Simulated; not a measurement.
# Bilayer T-PbI2: surface electronic structure, part 2 of 2

How far below the vacuum do the levels of bilayer T-PbI2 lie, and where along the normal do they sit? Spin–orbit coupling is left out of the bands unless a step names it.

DFT, PBEsol, plane-wave PAW, default files, scalar-relativistic.

So far, gap on the k-mesh (eV): step 2 (relaxing the atoms) 2.22.

**3. Layer-resolved bands, DOS and potential (continued)**

Sums over each group's atoms; left-over states aren't shared out by site. Site centres, by row:

```
       group  element  shell  occupied states  centre of occupied part (eV)  centre up to the window's top (eV)
     layer 1        I     5s            1.922                        -11.19                              -10.67
     layer 1        I     5p             5.22                        -1.557                             -0.8974
     layer 2       Pb     6s            1.991                        -6.397                              -6.382
     layer 2       Pb     6p            1.649                        -3.498                               1.628
     layer 2       Pb     5d            9.999                        -15.91                              -15.91
     layer 3        I     5s            1.923                        -11.24                              -10.72
     layer 3        I     5p            5.207                        -1.676                             -0.9862
      middle        I     5s            1.923                        -11.24                              -10.72
      middle        I     5p            5.207                        -1.676                             -0.9862
other layers       Pb     6s            1.991                        -6.397                              -6.382
other layers       Pb     6p            1.649                        -3.498                               1.628
other layers       Pb     5d            9.999                        -15.91                              -15.91
other layers        I     5s            1.922                        -11.19                              -10.67
other layers        I     5p             5.22                        -1.557                             -0.8974
```

Broadened DOS, unweighted empty DOS against E, zero at the valence-band maximum; read off at these points:

```
E (eV)  broadened DOS, unweighted empty DOS (states/eV/cell)
 -0.96                                                     0
 -0.66                                                     0
 -0.46                                                     0
 -0.16                                                     0
  0.04                                                     0
  0.34                                                     0
  0.64                                                     0
  0.84                                                     0
  1.14                                                3.0e-5
  1.44                                               0.00147
  1.64                                                0.0102
  1.94                                                0.0775
  2.14                                                 0.193
  2.44                                                 0.648
  2.74                                                  1.85
  2.94                                                  3.12
  3.24                                                  5.82
  3.54                                                  8.02
  3.74                                                  8.31
  4.04                                                  7.39
  4.24                                                  5.87
  4.54                                                  3.26
  4.84                                                  1.37
  5.04                                                 0.940
  5.34                                                  1.58
  5.64                                                  3.00
  5.84                                                  4.00
  6.14                                                  4.59
  6.34                                                  4.35
  6.64                                                  4.36
```

Recipe: projected DOS times atomic cross section and asymmetry factor (linear light, 10° from the polarisation), occupied states only, Fermi edge at 77 K, a Lorentzian width of 0.1 eV growing by 0 eV per eV of binding energy, and a resolution of 0.6 eV. Each atom is damped by exp[−depth/(λ cos θ)], θ = 75° from the normal, λ from the universal curve. Curves are cut 10 eV under the photon energy, above any shell that the free atom's threshold puts out of reach, or at the lower edge of the window: 10.3 eV at 21.2 eV, 17.9 eV at 40.8 eV, 17.9 eV at 1486.7 eV and 17.9 eV at 5950 eV. Matrix elements of the solid and inelastic losses aren't modelled, nor non-dipole terms, which matter above 3 keV.

How the area divides among the shells (%):

```
shell  21.2 eV  40.8 eV  1486.7 eV  5950 eV
 I 5s      0.0      1.9        9.5     14.1
 I 5p     93.2     18.1       18.5     17.5
Pb 6s      1.5      0.0        2.2      4.6
Pb 6p      5.3      1.1        1.0      1.9
Pb 5d      0.0     78.8       68.8     62.0
```

Cross sections used, in Mb an electron:

```
shell  21.2 eV  40.8 eV  1486.7 eV  5950 eV
 I 5s        -    0.050     9.6e-4   7.1e-5
 I 5p      1.9     0.19     7.5e-4   3.8e-5
Pb 6s     0.31    0.029     4.9e-4   4.6e-5
Pb 6p     0.99     0.16     2.8e-4   2.4e-5
Pb 5d        -      4.5     0.0037   1.5e-4
```

Regions along c: top from 15.2 to 22.0 Å, middle from 10.5 to 15.2 Å.

States with weight above 0.08 nearest the zero at K of the zone, within the window kept, -6.9 to 5.8 eV (levels that the program groups as degenerate share a row):

```
E (eV)  weight, total  weight, top  weight, middle
 -2.98           2.00         0.50            0.99
 -2.64           1.00         0.24            0.52
 -2.58           2.00         0.76            0.48
 -2.33           1.00         0.31            0.39
 -1.40           2.00         0.70            0.61
 -0.78           2.00         0.54            0.91
 -0.52           1.00         0.32            0.36
 -0.04           1.00         0.27            0.45
  3.63           2.00         0.77            0.46
  4.22           2.00         0.75            0.49
```

States with weight above 0.08 nearest the zero at Γ of the zone, within the window kept, -6.9 to 5.8 eV (levels that the program groups as degenerate share a row):

```
E (eV)  weight, total  weight, top  weight, middle
 -1.76           1.00         0.19            0.62
 -1.16           2.00         0.26            1.48
 -1.00           1.00         0.42            0.15
 -0.99           2.00         0.65            0.70
 -0.82           2.00         0.86            0.28
 -0.74           1.00         0.43            0.13
 -0.71           2.00         0.49            1.02
  0.00           1.00         0.23            0.53
  2.22           1.00         0.33            0.35
  2.38           1.00         0.32            0.36
```

States with weight above 0.08 nearest the zero at M of the zone, within the window kept, -6.9 to 5.8 eV (levels that the program groups as degenerate share a row):

```
E (eV)  weight, total  weight, top  weight, middle
 -2.33           1.00         0.23            0.53
 -2.09           1.00         0.24            0.52
 -1.88           1.00         0.34            0.32
 -1.81           1.00         0.37            0.25
 -1.36           1.00         0.32            0.35
 -1.07           1.00         0.38            0.23
 -1.03           1.00         0.33            0.34
 -0.73           1.00         0.25            0.50
 -0.66           1.00         0.28            0.45
 -0.41           1.00         0.28            0.43
```

The largest force component on a free atom is 0.062 eV/Å. The relaxation held a dispersion term that this run leaves out, so the two needn't agree; the term doesn't enter the levels.

**4. Field of 0.05 V/Å**

A field of 0.05 V/Å is put across the sheets, as a gate would, with the atoms held; the dipole correction keeps the images out.

Contents of input.yaml:

```yaml
crystal:
  lattice:
    - [4.5549999999, 0.0, 0.0]
    - [-2.2774999999, 3.9447457141, 0.0]
    - [0.0, 0.0, 25.67481]
  atoms:
    - { symbol: I, position: [0.3333333333, 0.6666666667, 0.6998438767] }
    - { symbol: Pb, position: [0.0, 0.0, 0.6283466554] }
    - { symbol: I, position: [0.6666666667, 0.3333333333, 0.5571804308] }
    - { symbol: I, position: [0.3333333333, 0.6666666667, 0.4428195692] }
    - { symbol: Pb, position: [0.0, 0.0, 0.3716533446] }
    - { symbol: I, position: [0.6666666667, 0.3333333333, 0.3001561233] }
kpoints:
  mp_grid: { grid: [6, 6, 1] }
  band_path:
    path:
      - [0.3333333333333, 0.3333333333333, 0.0]
      - [0.0, 0.0, 0.0]
      - [0.5, 0.0, 0.0]
      - [0.3333333333333, 0.3333333333333, 0.0]
    npoints: 16
scf:
  occupations: { method: fermi_dirac, width: 0.02 }
  n_extra_bands: 14
hamiltonian:
  xc: pbesol
  pseudopotentials: { kind: paw }
output:
  forces: true
  write_potential: true
  volumetric_format: []
  fatbands: true
efield:
  axis: 3
  dipole_correction: true
  amplitude: 0.05
```

On the command line:

```bash
dft run input.yaml --threads 4 --pin off --max-ram 11264MiB --backend cpu --events-out ev --progress --plain --runs-dir out
```

Wall time 55 s (4 threads of Arm Neoverse V1, shared host); peak memory 1.4 GiB.

This step gave:

| Item | Value |
| --- | --- |
| free energy | -53242.6525 eV |
| Fermi energy | 0.9787 eV |
| symmetry operations | 6 |
| gap on the k-mesh | 2.214 eV |
| gap on the path | 2.210 eV |
| least direct gap on the path | 2.214 eV |
| valence top on path | 0.0033 eV |
| dipole of the cell along the normal | 0.055 e*A |

The electronic bands at the labelled points (eV, zero at the valence-band maximum; v1 is the highest filled band, c1 the lowest empty one):

```
  point     v4     v3     v2     v1    c1    c2    c3    c4
      K  -0.79  -0.78  -0.52  -0.04  3.62  3.63  4.22  4.22
halfway  -0.94  -0.57  -0.19  -0.14  3.23  3.45  3.48  3.69
      Γ  -0.73  -0.70  -0.70   0.00  2.21  2.39  3.21  3.21
halfway  -0.68  -0.66  -0.46  -0.07  2.83  3.17  3.65  3.77
      M  -1.03  -0.73  -0.66  -0.41  2.98  3.26  3.83  3.96
halfway  -1.03  -0.76  -0.34  -0.28  3.48  3.55  3.92  3.96
      K  -0.79  -0.78  -0.52  -0.04  3.62  3.63  4.22  4.22
```

Side by side:

```
              quantity  this run  base run  difference
gap on the k-mesh (eV)    2.2136    2.2186    -0.00501
```

On this path the gap is nearly direct (within 0.01 eV), 2.21 eV, with the valence top between K and Γ and the conduction bottom at Γ.

**5. Field of 0.1 V/Å**

A field of 0.1 V/Å is put across the sheets, as a gate would, with the atoms held; the dipole correction keeps the images out.

Edit input.yaml of step 4 so:

```diff
@@ -35,2 +35,2 @@
   dipole_correction: true
-  amplitude: 0.05
+  amplitude: 0.1
```

Wall time 55 s (4 threads); peak memory 1.4 GiB; 3.6 min of CPU time.

This step gave:

```yaml
free_energy: -53242.6567 eV
fermi_energy: 0.9748 eV
gap_on_the_k_mesh: 2.200 eV
gap_on_the_path: 2.196 eV
least_direct_gap_on_the_path: 2.200 eV
valence_top_on_path: 0.0036 eV
dipole_of_the_cell_along_the_normal: 0.11 e*A
```

Electronic bands along the path, in eV, zero at the valence-band maximum; v1 is the highest filled band, c1 the lowest empty one:

```
  point     v4     v3     v2     v1    c1    c2    c3    c4
      K  -0.79  -0.77  -0.53  -0.04  3.61  3.63  4.22  4.23
halfway  -0.94  -0.57  -0.22  -0.11  3.23  3.44  3.50  3.69
      Γ  -0.73  -0.69  -0.69   0.00  2.20  2.40  3.19  3.19
halfway  -0.68  -0.65  -0.47  -0.07  2.82  3.17  3.64  3.76
      M  -1.04  -0.73  -0.66  -0.40  2.97  3.26  3.83  3.96
halfway  -1.03  -0.76  -0.36  -0.27  3.46  3.56  3.90  3.97
      K  -0.79  -0.77  -0.53  -0.04  3.61  3.63  4.22  4.23
```

The two runs compared:

```
              quantity  this run  base run  difference
gap on the k-mesh (eV)    2.1998    2.2186     -0.0188
```

The path shows a nearly direct (within 0.01 eV) gap of 2.20 eV (valence top between K and Γ, conduction bottom at Γ).

**6. Field of 0.2 V/Å**

A field of 0.2 V/Å is put across the sheets, as a gate would, with the atoms held; the dipole correction keeps the images out.

Edit input.yaml of step 5 so:

```diff
@@ -35,2 +35,2 @@
   dipole_correction: true
-  amplitude: 0.1
+  amplitude: 0.2
```

Wall time 55 s (4 threads); peak memory 1.4 GiB.

Numbers from this step:

| Item | Value |
| --- | --- |
| free energy | -53242.6732 eV |
| Fermi energy | 0.9656 eV |
| gap on the k-mesh | 2.155 eV |
| gap on the path | 2.148 eV |
| least direct gap on the path | 2.155 eV |
| valence top on path | 0.0067 eV |
| dipole of the cell along the normal | 0.22 e*A |

Electronic bands along the path, in eV, zero at the valence-band maximum; v1 is the highest filled band, c1 the lowest empty one:

```
  point     v4     v3     v2     v1    c1    c2    c3    c4
      K  -0.79  -0.76  -0.55  -0.03  3.58  3.61  4.22  4.24
halfway  -0.93  -0.57  -0.27  -0.07  3.19  3.40  3.53  3.68
      Γ  -0.70  -0.65  -0.65   0.00  2.15  2.43  3.15  3.15
halfway  -0.68  -0.62  -0.49  -0.06  2.79  3.19  3.60  3.72
      M  -1.07  -0.71  -0.66  -0.40  2.94  3.28  3.80  3.94
halfway  -1.02  -0.75  -0.40  -0.23  3.42  3.56  3.87  4.00
      K  -0.79  -0.76  -0.55  -0.03  3.58  3.61  4.22  4.24
```

The two runs compared:

```
              quantity  this run  base run  difference
gap on the k-mesh (eV)    2.1552    2.2186     -0.0634
```

One result that differs is the gap on the k-mesh, 2.16 eV against 2.22 eV.

**7. Field of 0.3 V/Å**

A field of 0.3 V/Å is put across the sheets, as a gate would, with the atoms held; the dipole correction keeps the images out.

Edit input.yaml of step 6 so:

```diff
@@ -35,2 +35,2 @@
   dipole_correction: true
-  amplitude: 0.2
+  amplitude: 0.3
```

It took 55 s on 4 threads; peak memory 1.4 GiB.

This step gave:

```
free energy                         : -53242.7007 eV
Fermi energy                        : 0.9595 eV
gap on the k-mesh                   : 2.082 eV
gap on the path                     : 2.079 eV
least direct gap on the path        : 2.098 eV
valence top on path                 : 0.0032 eV
dipole of the cell along the normal : 0.331 e*A
```

The electronic bands at the labelled points (eV, zero at the valence-band maximum; v1 is the highest filled band, c1 the lowest empty one):

```
  point     v4     v3     v2     v1    c1    c2    c3    c4
      K  -0.80  -0.75  -0.61  -0.02  3.53  3.56  4.21  4.21
halfway  -0.93  -0.57  -0.34  -0.04  3.12  3.33  3.55  3.64
      Γ  -0.69  -0.62  -0.62  -0.02  2.08  2.45  3.08  3.08
halfway  -0.70  -0.61  -0.53  -0.05  2.72  3.19  3.53  3.66
      M  -1.11  -0.69  -0.67  -0.40  2.87  3.29  3.73  3.89
halfway  -1.04  -0.75  -0.46  -0.21  3.35  3.53  3.83  4.00
      K  -0.80  -0.75  -0.61  -0.02  3.53  3.56  4.21  4.21
```

Side by side:

```
              quantity  this run  base run  difference
gap on the k-mesh (eV)    2.0818    2.2186      -0.137
```

One result that differs is the gap on the k-mesh, 2.08 eV against 2.22 eV.

**8. Field of 0.4 V/Å**

A field of 0.4 V/Å is put across the sheets, as a gate would, with the atoms held; the dipole correction keeps the images out.

Edit input.yaml of step 7 so:

```diff
@@ -35,2 +35,2 @@
   dipole_correction: true
-  amplitude: 0.3
+  amplitude: 0.4
```

The job ended after 55 s (4 threads; peak memory 1.4 GiB).

Numbers from this step:

- free energy: -53242.7393 eV
- Fermi energy: 0.9553 eV
- gap on the k-mesh: 1.984 eV
- gap on the path: 1.978 eV
- least direct gap on the path: 2.032 eV
- valence top on path: 0.0066 eV
- dipole of the cell along the normal: 0.441 e*A

The electronic bands at the labelled points (eV, zero at the valence-band maximum; v1 is the highest filled band, c1 the lowest empty one):

```
  point     v4     v3     v2     v1    c1    c2    c3    c4
      K  -0.83  -0.76  -0.69  -0.04  3.44  3.49  4.11  4.19
halfway  -0.95  -0.59  -0.43  -0.04  3.03  3.24  3.55  3.58
      Γ  -0.69  -0.60  -0.60  -0.05  1.98  2.45  2.98  2.98
halfway  -0.75  -0.61  -0.60  -0.06  2.63  3.19  3.44  3.57
      M  -1.16  -0.70  -0.70  -0.42  2.78  3.29  3.65  3.81
halfway  -1.07  -0.76  -0.53  -0.21  3.26  3.46  3.76  3.98
      K  -0.83  -0.76  -0.69  -0.04  3.44  3.49  4.11  4.19
```

The two runs compared:

```
              quantity  this run  base run  difference
gap on the k-mesh (eV)    1.9844    2.2186      -0.234
```

One result that differs is the gap on the k-mesh, 1.98 eV against 2.22 eV.

**9. What came out**

```yaml
ionisation_potential: 6.20 eV
electron_affinity_kohn_sham: 3.98 eV
```

In words: The valence top of bilayer T-PbI2 lies 6.20 eV below the vacuum and the lowest empty level 3.98 eV. The gap on the path is nearly direct (the least direct gap, at Γ, is within 0.03 eV). At 21.2 eV the valence spectrum has its highest listed peak within 9.85 eV at 1.1 eV (I 5p). At 1486.7 eV the valence spectrum has its highest listed peaks within 13 eV at 1.0 eV (I 5p), 7.2 eV (Pb 6s) and 11.4 eV (I 5s), and the deeper Pb 5d line at 15.9 eV is higher still (without the spin–orbit splitting that a measurement shows). The shell named is the one with most of the intensity, cross sections included, not always the one with most states there. With a field of 0.4 V/Å along the normal, the gap moves from 2.22 to 1.98 eV. The in-plane lattice is the parent's, not this functional's own, and band edges are sensitive to such strain. Semilocal functionals put filled localised shells such as Pb 5d too near the top of the filled states. Spin–orbit coupling is left out, which matters for the heavy atoms here. The affinity uses the Kohn–Sham gap, which is too small, so the true affinity is lower and the true ionisation potential usually higher.

[Logs are printed without paths, hosts, clocks, repeated set-up lines and the standing remarks that a program may print on its own settings, such as how far it seeks lower states.]

[Hosts, paths, dates, database ids (printed as entryN), source tags and the programs' standing remarks are cut or masked in the printed files.]

[Maps of the electrostatic potential energy from the program leave out the sawtooth potential of an applied field or a dipole correction, so their vacuum need not be flat; work functions include it.]
